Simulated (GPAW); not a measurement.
# Collinear magnetic orders of Fe2B with GPAW

Aim: find out whether Fe2B carries moments, and which collinear order costs least.

Calculated with GPAW 26.7.0; PBE; plane waves with GPAW's PAW setups, scalar-relativistic.

**Measured values to reproduce.**

“Structural transformation and magnetic properties of (Fe0.7Co0.3)2B alloys doped with 5d elements: A combined first-principles and experimental study” (2021, arxiv:2104.13724) quotes from earlier work for Fe2B, tetragonal CuAl2-type (quoted from earlier experiment): moment (total moment per 3d atom) about 1.9 μB [rounded literature value quoted in introduction; per 3d atom, temperature not stated].

Most raw output is cut from this account.

The database entry behind the starting cell differs from later determinations by our own check (0.1 to 0.3 % short, probably kX units), so it need not match the best structure at ambient conditions.

## Step 1: Set-up

The structure is tetragonal, space group I4/mcm (No. 140). The conventional cell has a = 5.099 Å, b = 5.099 Å, c = 4.240 Å, α = 90.00°, β = 90.00°, γ = 90.00°. Fe has 4 B at 2.18 Å and 3 Fe at 2.41 to 2.43 Å nearest. B has 2 B at 2.12 Å and 8 Fe at 2.18 Å nearest. Farther neighbours are not listed.

Coordinates:

```cif
data_structure
_symmetry_space_group_name_H-M 'I4/mcm'
_symmetry_Int_Tables_number 140
_cell_length_a 5.0990
_cell_length_b 5.0990
_cell_length_c 4.2400
_cell_angle_alpha 90.000
_cell_angle_beta 90.000
_cell_angle_gamma 90.000
_cell_volume 110.24
loop_
_atom_site_label
_atom_site_type_symbol
_atom_site_symmetry_multiplicity
_atom_site_Wyckoff_symbol
_atom_site_fract_x
_atom_site_fract_y
_atom_site_fract_z
_atom_site_occupancy
Fe1 Fe 8 h 0.66700 0.16700 0.00000 1
B1 B 4 a 0.00000 0.00000 0.75000 1
```

## Step 2: Order 1, typed as ferro ++++

Parallel moments need no larger cell; this start tests for a ferromagnetic state only.

Input file order1.py:

```python
import json
import numpy as np
from ase import Atoms
from ase.parallel import paropen, parprint
from gpaw import GPAW

atoms = Atoms(['Fe', 'Fe', 'Fe', 'Fe', 'B', 'B'],
    cell=[[-2.5495, 2.5495, 2.12],
         [2.5495, -2.5495, 2.12],
         [2.5495, 2.5495, -2.12]],
    scaled_positions=[[0.167, 0.667, 0.834],
         [0.333, 0.167, 0.5],
         [0.833, 0.333, 0.166],
         [0.667, 0.833, 0.5],
         [0.75, 0.75, 0.0],
         [0.25, 0.25, 0.0]],
    pbc=True,
    magmoms=[2.8, 2.8, 2.8, 2.8, 0.0, 0.0])
atoms.calc = GPAW(mode={'name': 'pw', 'ecut': 700},
    xc='PBE',
    kpts={'size': (12, 12, 12), 'gamma': True},
    occupations={'name': 'fermi-dirac', 'width': 0.1},
    convergence={'density': 1e-05, 'energy': 1e-05},
    maxiter=200,
    txt='order1.txt')
e = atoms.get_potential_energy(force_consistent=True)
res = {'free_energy': e, 'energy_sigma0': atoms.get_potential_energy(), 'fermi_energy': atoms.calc.get_fermi_level()}
res['moments'] = atoms.get_magnetic_moments().tolist()
res['total'] = atoms.get_magnetic_moment()
parprint('site moments (muB):', np.round(res['moments'], 3))
parprint(f"total moment: {res['total']:.3f} muB")
parprint(f'free energy: {e:.6f} eV')
atoms.calc.write('order1.gpw')
with paropen('results.json', 'w') as f:
    json.dump(res, f)
```

Command:

```sh
> OMP_NUM_THREADS=1 mpirun -n 4 gpaw python order1.py > order1.log
```

It took 8.4 min on 4 MPI ranks of Arm Neoverse N1, shared host; peak memory 1.6 GiB.

Spin moment in the augmentation sphere by atom:

| atom | spin moment in the augmentation sphere (μB) |
| --- | --- |
| Fe1 | 1.97 |
| Fe2 | 1.97 |
| Fe3 | 1.97 |
| Fe4 | 1.97 |
| B5 | -0.05 |
| B6 | -0.05 |

This step gave:

* magnetization: 7.503 μB
* final state: ferromagnetic

After 13 cycles the largest moment stands at 1.97 μB.

## Step 3: Start 2: antiferro +-+-

Another pattern of signs weighs the neighbour shells otherwise.

order2.py is the script of step 2 with these lines changed:

```diff
@@ -17,3 +17,3 @@
     pbc=True,
-    magmoms=[2.8, 2.8, 2.8, 2.8, 0.0, 0.0])
+    magmoms=[2.8, -2.8, 2.8, -2.8, 0.0, 0.0])
 atoms.calc = GPAW(mode={'name': 'pw', 'ecut': 700},
@@ -24,3 +24,3 @@
     maxiter=200,
-    txt='order1.txt')
+    txt='order2.txt')
 e = atoms.get_potential_energy(force_consistent=True)
@@ -32,3 +32,3 @@
 parprint(f'free energy: {e:.6f} eV')
-atoms.calc.write('order1.gpw')
+atoms.calc.write('order2.gpw')
 with paropen('results.json', 'w') as f:
```

Command:

```sh
> OMP_NUM_THREADS=1 mpirun -n 4 gpaw python order2.py > order2.log
```

Elapsed: 15 min, on 4 MPI ranks; peak memory 2.1 GiB.

Spin moment in the augmentation sphere by atom:

| atom | spin moment in the augmentation sphere (μB) |
| --- | --- |
| Fe1 | 1.55 |
| Fe2 | -1.55 |
| Fe3 | 1.55 |
| Fe4 | -1.55 |
| B5 | 0.00 |
| B6 | 0.00 |

Numbers from this step:

```yaml
magnetization: 0 μB
final_state: antiferromagnetic
```

It lies 149 meV a seeded atom over the first start, and its largest moment is 1.55 μB against 1.97 μB.

## Step 4: Start 3: no spin polarisation

This run holds no moments, which gives a state to set the others against.

nospin.py is the script of step 3 with these lines changed:

```diff
@@ -16,4 +16,3 @@
          [0.25, 0.25, 0.0]],
-    pbc=True,
-    magmoms=[2.8, -2.8, 2.8, -2.8, 0.0, 0.0])
+    pbc=True)
 atoms.calc = GPAW(mode={'name': 'pw', 'ecut': 700},
@@ -24,11 +23,7 @@
     maxiter=200,
-    txt='order2.txt')
+    txt='nospin.txt')
 e = atoms.get_potential_energy(force_consistent=True)
 res = {'free_energy': e, 'energy_sigma0': atoms.get_potential_energy(), 'fermi_energy': atoms.calc.get_fermi_level()}
-res['moments'] = atoms.get_magnetic_moments().tolist()
-res['total'] = atoms.get_magnetic_moment()
-parprint('site moments (muB):', np.round(res['moments'], 3))
-parprint(f"total moment: {res['total']:.3f} muB")
 parprint(f'free energy: {e:.6f} eV')
-atoms.calc.write('order2.gpw')
+atoms.calc.write('nospin.gpw')
 with paropen('results.json', 'w') as f:
```

Command:

```sh
> OMP_NUM_THREADS=1 mpirun -n 4 gpaw python nospin.py > nospin.log
```

Run time: 3 min. Hardware: 4 MPI ranks; peak memory 1.1 GiB.

Numbers from this step:

```
final state : non-magnetic (no spin polarisation)
```

It lies 203 meV a seeded atom over the first start.

## Step 5: Ranking

These are free energies at a smearing of 0.1 eV, so its entropy term is in the differences. They are divided by the number of seeded atoms, so that cells of unlike size compare.

Orders:

| start | final state | typed order kept | energy over the lowest (meV a seeded atom) | largest site moment (μB) | net moment (μB a primitive cell) | mesh matched | CPU time (s) |
| --- | --- | --- | --- | --- | --- | --- | --- |
| ferro ++++ | ferromagnetic | yes | 0 | 1.965 | 7.503 | yes | 2015 |
| antiferro +-+- | antiferromagnetic | yes | 148.9 | 1.547 | 7.21e-5 | yes | 3636 |
| no spin polarisation | non-magnetic | - | 202.8 | 0 | 0 | yes | 714.2 |

## Step 6: Outcome

| Property | Result |
| --- | --- |
| lowest state found | ferromagnetic (typed ferro ++++) |
| largest site moment | 1.97 μB |
| next state | antiferromagnetic, 149 meV a seeded atom higher |
| energy gained by spin polarisation | 203 meV a seeded atom |

What this shows: The lowest state found is ferromagnetic, reached from the start ferro ++++, with moments up to 1.97 μB. The next state costs 149 meV a seeded atom. Only 3 starts are shown; other collinear patterns, canted and longer-period orders are not. A measured saturation moment is set beside the cell's net spin moment, without the orbital part, divided by the number of magnetic atoms.

Computed beside measured:

| quantity | measured | PBE |
| --- | --- | --- |
| moment (Fe) (μB) | 1.9 | 1.88 (-1.3 %) |

Measured values from arxiv:2104.13724 (2021).

**Verdict.** The moment is off by -1.3 %. No cell relaxation is part of this session.

[Logs and program files are shortened in this print: banners, set-up blocks, solver, clock and traceback lines can be left out without a mark of their own.]

[Logs are printed without paths, hosts, clocks, repeated set-up lines and the standing remarks that a program may print on its own settings, such as how far it seeks lower states.]

[Hosts, paths, dates, database ids (printed as entryN), source tags and the programs' standing remarks are cut or masked in the printed files.]

[Where a cell is said to come from a database of computed structures, the database is the Materials Project.]
